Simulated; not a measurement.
# MgS (Fm-3m): Sb_Mg, q = +1, part 2 of 2

One charge state (+1) of a substitutional impurity in MgS (Fm-3m), run in a cell of 54 host atoms with 1 Mg taken out and 1 Sb put in.

Plane-wave PAW DFT, PBEsol; relaxation and single points of a defect supercell at fixed charge in a uniform background.

So far: The structure; Relaxation, PBEsol.

## (3) Single point

Level of this step: plane-wave PAW DFT, PBEsol; single point of a charged defect supercell on the structure relaxed with PBEsol.

The relaxed structure is kept and the sampling changed to a 2×2×2 shifted mesh. This run also reports how far each state near the gap is spread.

The sampling is now a 2×2×2 shifted mesh.

qp1.point/input.yaml reads:

```yaml
crystal:
  checkpoint: "../qp1.relax.run"
  host: checkpoint
total_charge: 1
basis:
  ecutwfc: 420
  xc_grid: 2
hamiltonian:
  xc: pbesol
kpoints:
  mp_grid: { grid: [2, 2, 2], shift: [0.5, 0.5, 0.5] }
scf:
  occupations: { method: fermi_dirac, width: 0.01 }
  max_iter: 80
output:
  forces: true
  eigenvalues: true
  charged_corrections:
    epsilon: 5.53
    static_epsilon: 14.81
    defect_position: [0.666667, 0.666667, 0.333333]
  eigenstates: { localisation: true }
  populations: true
  band_densities: [{ bands: [v1, v1] }, { bands: [c1, c1] }]
  write_density: true
  write_potential: true
  volumetric_format: npy
  elf: true
checkpoint:
  read: "../qp1.relax.run"
  write: "../qp1.point.run"
  compress: false
  write_wavefunctions: false
  write_every: 100000
```

Command:

```
> dft run input.yaml --threads 4 --pin off --max-ram 7536MiB --backend cpu --events-out ev --progress --plain --runs-dir out
```

Numbers of over 12 decimals in the logs are rounded to 6 here.

The log of the run:

```text
[...]
crystal.checkpoint: the structure is that of <dir>, a `relax` run, at its step 5: its result, under pbesol at a charge of 1 e; 54 atoms read, 0 with a starting moment; crystal.structure_sha256 for this input is
[...]
Crystal: 54 atoms, lattice volume = 939.229 Å³
Basis set: ecut = 420 eV, 18197 PW (Γ), exchange–correlation on 150×150×150 points (8 copies of the dense FFT grid, shifted against one another)
Bands: 272, of which v1, the nominal top of the filled ones, is band 218 counted from 1 (217 counted from 0)
Symmetry: 1 space group operations
[...]
k-points: 4 of 8 (time reversal used)
[...]
Stability of the state it starts from, as read at its close in the unpolarized treatment: not read negative (Ritz values of 1 − χ₀K, real part plus size of imaginary part, from 1.1 to 1.3, by its mixing steps under no symmetry)
[...]
iter 1 solved again at ethr=2.12e-5 eV; its pass at ethr=3.10e-3 eV (dr2=9.24e-2 eV) is discarded
[...]
SCF iter   6: F=-80098.675908 eV  HF=-80098.675908 eV  |F-HF|=3.21e-8  |Δ(HF+E_count)|=   2.95e-7  Δρ=3.06e-6  dr2=6.12e-8  ethr=2.29e-11  ⟨swp⟩=20.5  Hψ=10315  notcnv=0
SCF 1 converged in 6 iterations: F = -80098.675908 eV  dr2 = 6.12e-8
[...]
SCF converged after 6 iterations
Free energy (F): -80098.675908 eV
[...]
Internal energy: -80098.675908 eV  (E = F + TS)
E sigma→0 (E₀):  -80098.675908 eV
Fermi energy:    8.368284 eV
[...]
--- Forces (eV/Å), atoms counted from 1 ---
  atom   1  Mg     0.01480914     0.01422442    -0.01830963
  atom   2  S      0.04294231     0.04240989     0.00663196
  [... 12 atoms left out ...]
  atom  15  Mg     0.00233101    -0.01008419    -0.01172063
  [... 12 atoms left out ...]
  atom  28  S     -0.03715697    -0.03697741    -0.12879120
  [... 3 atoms left out ...]
  atom  32  S     -0.03761906    -0.12662398    -0.03761777
  [... 1 atom left out ...]
  atom  34  S      0.12644914     0.03887168     0.03809228
  [... 9 atoms left out ...]
  atom  44  S     -0.12936564    -0.03928987    -0.04050173
  atom  45  Mg     0.01045385    -0.00345139     0.01150636
  atom  46  S      0.03597733     0.12831427     0.03932027
  [... 3 atoms left out ...]
  atom  50  S      0.04089440     0.03853348     0.12671566
  atom  51  Sb     0.00000972    -0.00003476     0.00070340
  [... 1 atom left out ...]
  atom  53  Mg    -0.01035748    -0.01006602     0.00204464
  [... 1 atom left out ...]
  max |Σ_I F_I| component: 2.53e-6 eV/Å
--- Charged-cell corrections in eV (Makov–Payne, q = +1.000 e, ε = 5.530 of the electrons, 14.810 with the ions) ---
[...]
E_corr1          = +0.383983  (monopole, q²α_M/2εL)
  F Makov-Payne    = n/a  (the rows are of the electrons' constant alone; dft place-levels tells what screens the charge)
[...]
--- Band table (eV) ---
[...]
[... further k-points left out ...]
--- Löwdin populations: 54 sites ---
  site symbol       q [e]
     0     Mg      8.5620
     1      S      7.2744
  [... 12 atoms left out ...]
    14     Mg      8.5575
  [... 12 atoms left out ...]
    27      S      7.0635
  [... 3 atoms left out ...]
    31      S      7.0637
  [... 1 atom left out ...]
    33      S      7.0637
  [... 9 atoms left out ...]
    43      S      7.0635
    44     Mg      8.5576
    45      S      7.0635
  [... 3 atoms left out ...]
    49      S      7.0637
    50     Sb     14.2210
  [... 1 atom left out ...]
    52     Mg      8.5575
  [... 1 atom left out ...]
  spilling = 0.009374 (of n_electrons = 436.000000)
--- Band densities, each state counted as filled ---
  window                                       electrons  max residual (eV)  cut levels
  bands: [v1, v1]                               2.000000             2.9e-9           0
  bands: [c1, c1]                               2.000000             4.7e-4           0
```

Run time: 1.7 min. Hardware: 4 threads of Arm Neoverse V1, shared host; peak memory 4.5 GiB.

Under PBEsol at a 2×2×2 shifted mesh the largest force component on this structure is 0.13 eV/Å, so it isn't at rest in these settings.

From eigenstates.tsv, first k-point; energies on the run's zero. The participation number counts the atoms that a state is spread over, of 54; bands count from 0.

```
spin  band  energy (eV)  occupation  participation  largest share on  share
both   212        6.223        2.00           25.7               S30   0.07
both   213        6.346        2.00           32.3               S12   0.04
both   214        6.346        2.00           32.3                S2   0.05
both   215        6.614        2.00           32.3               S26   0.04
both   216        6.614        2.00           32.3               S26   0.04
both   217        6.757        2.00           13.8              Sb51   0.16
both   218        9.687        0.00            8.5              Sb51   0.31
both   219        9.800        0.00           12.9              Sb51   0.23
both   220        9.800        0.00           12.9              Sb51   0.23
both   221       10.413        0.00           35.3              Mg35   0.05
both   222       10.413        0.00           35.3              Mg21   0.06
```

Under PBEsol at the first k-point of a 2×2×2 shifted mesh, the highest filled state is spread over 14 of 54 atoms, and the lowest empty one, 2.93 eV above it, is spread over 9 of 54 atoms.

Valence electrons by atom (Löwdin), nearest atoms first, with the excess over far atoms of the same element, which can also hold differences between inequivalent host sites (the log counts sites from 0):

```
atom  distance from the centre (Å)  electrons  excess
Sb51                          0.01     14.221       -
 S46                          2.64      7.063  -0.212
 S28                          2.64      7.063  -0.211
 S44                          2.64      7.063  -0.211
 S34                          2.65      7.064  -0.211
 S50                          2.65      7.064  -0.211
 S32                          2.65      7.064  -0.211
Mg53                          3.70      8.558  -0.003
```

Smooth density of the highest filled band in the ac plane at fractional y = 0.667, through the centre, with atoms of Mg and Sb within 0.45 Å of it.

Ten even steps from '0' (-6.67 × 1e-2 Å⁻³) to '9' (6.28 × 1e-2 Å⁻³), each cell a mean:
```
5555555555555555555555555555555
5555555555555555555555555555555
5555555555555555555555555555555
5555555555555555555555555555555
5555555555555555555555555555555
5555555555555555555555555555555
5555555555555555555555555555555
5555555555555555555555555555555
5555555555555555555555555555555
5555555555555555555555555555555
5555555555555555555555555555555
5555555555555555555555555555555
5555555555555555555555555555555
5555555555555555568987555555555
5555555555555555579879865555555
5555555555555555569601885555555
5555555555555555557951797555555
5555555555555555555799997555555
5555555555555555555556776555555
5555555555555555555555555555555
5555555555555555555555555555555
5555555555555555555555555555555
5555555555555555555555555555555
5555555555555555555555555555555
```
Columns run along a (11.0 Å), rows up along c (11.0 Å). Atoms in or near the plane, at fractional coordinates: Mg at (0.00, 0.99), Mg at (0.00, 0.33), Mg at (0.00, 0.67), Mg at (0.33, 0.00), Mg at (0.33, 0.33), Mg at (0.33, 0.67), Mg at (0.67, 0.00), Sb at (0.67, 0.33), Mg at (0.67, 0.67).

Smooth density of the lowest empty band in the ac plane at fractional y = 0.667, through the centre, with atoms of Mg and Sb within 0.45 Å of it.

Values in Å⁻³, 13 rows by 16 columns, each cell a mean:
```
0.001 0.001 0.001 0.001 0.002 0.002 0.002 0.002 0.001 0.002 0.003 0.002 0.003 0.001 0.001 0.002
0.001 0.001 0.000 0.000 0.001 0.002 0.002 0.001 0.000 0.001 0.002 0.002 0.002 0.001 0.000 0.001
0.001 0.000 0.000 0.001 0.001 0.001 0.001 0.000 0.001 0.002 0.002 0.001 0.000 0.000 0.001 0.002
0.002 0.002 0.001 0.001 0.001 0.002 0.002 0.001 0.002 0.003 0.003 0.003 0.002 0.001 0.002 0.002
0.002 0.002 0.001 0.001 0.002 0.002 0.002 0.002 0.001 0.003 0.003 0.002 0.003 0.001 0.002 0.003
0.002 0.002 0.001 0.000 0.001 0.002 0.002 0.002 0.001 0.001 0.003 0.003 0.002 0.001 0.001 0.002
0.001 0.001 0.000 0.001 0.001 0.001 0.001 0.001 0.001 0.007 0.014 0.007 0.001 0.001 0.001 0.001
0.003 0.001 0.001 0.002 0.003 0.003 0.002 0.002 0.009 0.010 0.032 0.052 0.016 0.002 0.003 0.002
0.003 0.003 0.001 0.002 0.003 0.003 0.003 0.003 0.018 0.044 0.039 0.039 0.042 0.008 0.003 0.003
0.002 0.003 0.002 0.001 0.002 0.003 0.003 0.002 0.005 0.036 0.053 0.017 0.012 0.006 0.001 0.002
0.001 0.001 0.001 0.000 0.001 0.001 0.001 0.001 0.001 0.003 0.014 0.015 0.004 0.001 0.001 0.001
0.002 0.001 0.000 0.001 0.002 0.002 0.001 0.000 0.001 0.002 0.003 0.002 0.001 0.001 0.002 0.002
0.002 0.002 0.001 0.002 0.002 0.003 0.003 0.001 0.002 0.003 0.003 0.003 0.002 0.001 0.002 0.002
```
Columns run along a (11.0 Å), rows up along c (11.0 Å). Atoms in or near the plane, at fractional coordinates: Mg at (0.00, 0.99), Mg at (0.00, 0.33), Mg at (0.00, 0.67), Mg at (0.33, 0.00), Mg at (0.33, 0.33), Mg at (0.33, 0.67), Mg at (0.67, 0.00), Sb at (0.67, 0.33), Mg at (0.67, 0.67).

Electrostatic potential energy in the ac plane at fractional y = 0.667, through the centre, with atoms of Mg and Sb within 0.45 Å of it. With pseudopotentials it is smooth inside the atoms' cores, unlike the true potential.

Values in eV, 13 rows by 16 columns, each cell a mean:
```
-40  -9   8  10   0 -33 -18   6  10   5 -26 -33   2  10   8 -10
  6   5   9  10  10   7   6   8  10  10   8   5   7  10  10   9
  9  10  10   8   6   8  10  10   9   6   7   9  10  10   8   7
-15   7  10   5 -22 -27   3  10   8  -7 -34  -7   9  10   1 -27
-51  -6   9   9 -12 -50 -18   7  10   1 -39 -38   3  10   6 -26
 -1   2   9  11   9   3   2   8  10  10   5   0   5  10  10   7
 10  10  10  10   9  10  10  10   9   7   8   9  10  10   9   9
 -1   9  10   6  -8  -5   8  10   6 -11 -13  -1   9  10   4 -10
-52  -4   9   7 -24 -57 -13   8   8 -11 -20 -19  -1   9   4 -36
-16  -4   8  10   5 -13  -8   7  10   5 -10 -17  -5   8  10   3
  9   9  10  10  10   9   8  10  10  10   9   6   7   9  10  10
  7  10  10   7   2   4   9  11   9   4   3   8  10  10   6   3
-34   3  10   6 -24 -46  -6   9   9  -8 -46 -17   8  10   3 -35
```
Columns run along a (11.0 Å; values clipped at the 3rd and 97th percentile), rows up along c (11.0 Å). Atoms in or near the plane, at fractional coordinates: Mg at (0.00, 0.99), Mg at (0.00, 0.33), Mg at (0.00, 0.67), Mg at (0.33, 0.00), Mg at (0.33, 0.33), Mg at (0.33, 0.67), Mg at (0.67, 0.00), Sb at (0.67, 0.33), Mg at (0.67, 0.67).

From the caveats of place-levels on the PBEsol run of this state at a 2×2×2 shifted mesh, each cut to its opening words:

- charge +1: it parts from the run at its places by a charge that spreads by about 2.6 Å along one vector (1.6 Å or more is wide), by its potential at epsilon 5.53, taken [...]
- charge +1: its alignment with the host at atomic sites is doubtful: the cell is too small to show whether the defect's potential has decayed: take a larger one

## (4) Results

```json
{
 "charge": "+1",
 "total moment": "none, the run has no spin polarisation",
 "energy gained in the first finished relaxation of this state as set up": "0.56 eV, from the randomly displaced start",
 "largest displacement from the ideal sites": "0.06 Å",
 "neighbours of Sb51": "S 2.64, S 2.64, S 2.64, S 2.65, S 2.65, S 2.65 Å",
 "move of Sb51 off its site": "0.00 Å",
 "highest filled state at the first k-point": "spread over 14 of 54 atoms",
 "lowest empty state at the first k-point": "2.93 eV above it, spread over 9 of 54 atoms"
}
```

At charge +1 the cell relaxes by 0.56 eV from its start (a figure that depends in part on that start) in its first finished relaxation; after the last one (PBEsol) atoms stand up to 0.06 Å from the ideal sites; at the first k-point the highest filled state is spread over 14 of 54 atoms and the lowest empty one lies 2.93 eV above it. place-levels (PBEsol) holds charge +1 at 0 μB, and puts (+1/0) at 2.79 eV above the valence top, with a gap of 2.73 eV. The energy fell by 0.565 eV from the randomly displaced start; against the sites as typed, S50 ends farthest off, by 0.06 Å, once the mean shift is taken out. Against a neutral run at the same places, place-levels reads the difference in charge as wide (2.62 Å where it is widest against the cell, wide from 1.55 Å); the carrier so read can be that of either run. Limits: PBEsol makes the gap too small and tends to spread out bound carriers; spin–orbit coupling, which can matter with heavy atoms, is left out; force components of up to 0.13 eV/Å remain in a run at the final settings.

[Logs are printed without paths, hosts, clocks, repeated set-up lines and the standing remarks that a program may print on its own settings, such as how far it seeks lower states.]

[Hosts, paths, dates, database ids (printed as entryN), source tags and the programs' standing remarks are cut or masked in the printed files.]

[A defect's name tells the site on which it was built; relaxed atoms can leave that site.]

[For some hosts the program warned that the k-mesh of the response run may be too coarse for force constants and the static dielectric constant; such warnings are not shown here.]
